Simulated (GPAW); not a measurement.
Two runs on CdTe (F-43m).

The database entry behind the starting cell differs from later determinations by our own check (an axis about 1.1 % short against later determinations), so it need not match the best structure at ambient conditions.

```cif
data_structure
_symmetry_space_group_name_H-M 'P 1'
_symmetry_Int_Tables_number 1
_cell_length_a 4.5326
_cell_length_b 4.5326
_cell_length_c 4.5326
_cell_angle_alpha 60.000
_cell_angle_beta 60.000
_cell_angle_gamma 60.000
_cell_volume 65.84
loop_
_atom_site_label
_atom_site_type_symbol
_atom_site_fract_x
_atom_site_fract_y
_atom_site_fract_z
_atom_site_occupancy
Cd1 Cd 0.00000 0.00000 0.00000 1
Te2 Te 0.25000 0.25000 0.25000 1
```

The cell and positions come from the Crystallography Open Database and are kept as given unless a step says otherwise. Spin-orbit coupling is left out unless a run names it.

The first (GPAW, G0W0 on LDA, PAW, 4×4×4 mesh, 149 bands, screening to 100 eV, Godby-Needs plasmon pole) moved the gap on the mesh from 0.61 eV to 1.54 eV.

**Question.** What gap does the second give (GPAW, G0W0 on LDA, PAW, 4×4×4 mesh, 149 bands, screening to 100 eV, full frequency, Hilbert transform)?

1.49 eV, that is −0.05 eV from the first. These two treatments agree here; that need not hold for other pole counts or grids.

These stock PAW sets were not made for GW; the filled d or f shell of Te lies in the frozen core, which bears on start and correction.

In the G0W0 run levels were corrected at 1 k point alone, so a gap called «on the mesh» is the least over those, and an edge elsewhere would be missed.

Wall times in the study that this comes from, which may hold more runs than are used here (GPAW, LDA, CdTe, 2 atoms, k-mesh 4×4×4, cutoff 450 eV), all on 4 MPI ranks of Arm Neoverse V2, shared host:

| run | bands | screening cutoff | frequencies | wall time |
| --- | --- | --- | --- | --- |
| states at fixed density | 159 | – | – | 9 s |
| G0W0 | 149 | 100 eV | plasmon pole | 26 s |
| G0W0 | 149 | 100 eV | full frequency | 60 s |

Each time is that of one step. Some steps read the files of earlier runs, which need not all be listed here.

[Paths, hosts, dates, memory and timing lines, banners, echoed tables and standing remarks are left out of the program output.]

[Logs are printed without paths, hosts, clocks, repeated set-up lines and the standing remarks that a program may print on its own settings, such as how far it seeks lower states.]

[Runs of the session that timed out or met a known fault of the program may be left out.]

[Hosts, paths, dates, database ids (printed as entryN), source tags and the programs' standing remarks are cut or masked in the printed files.]
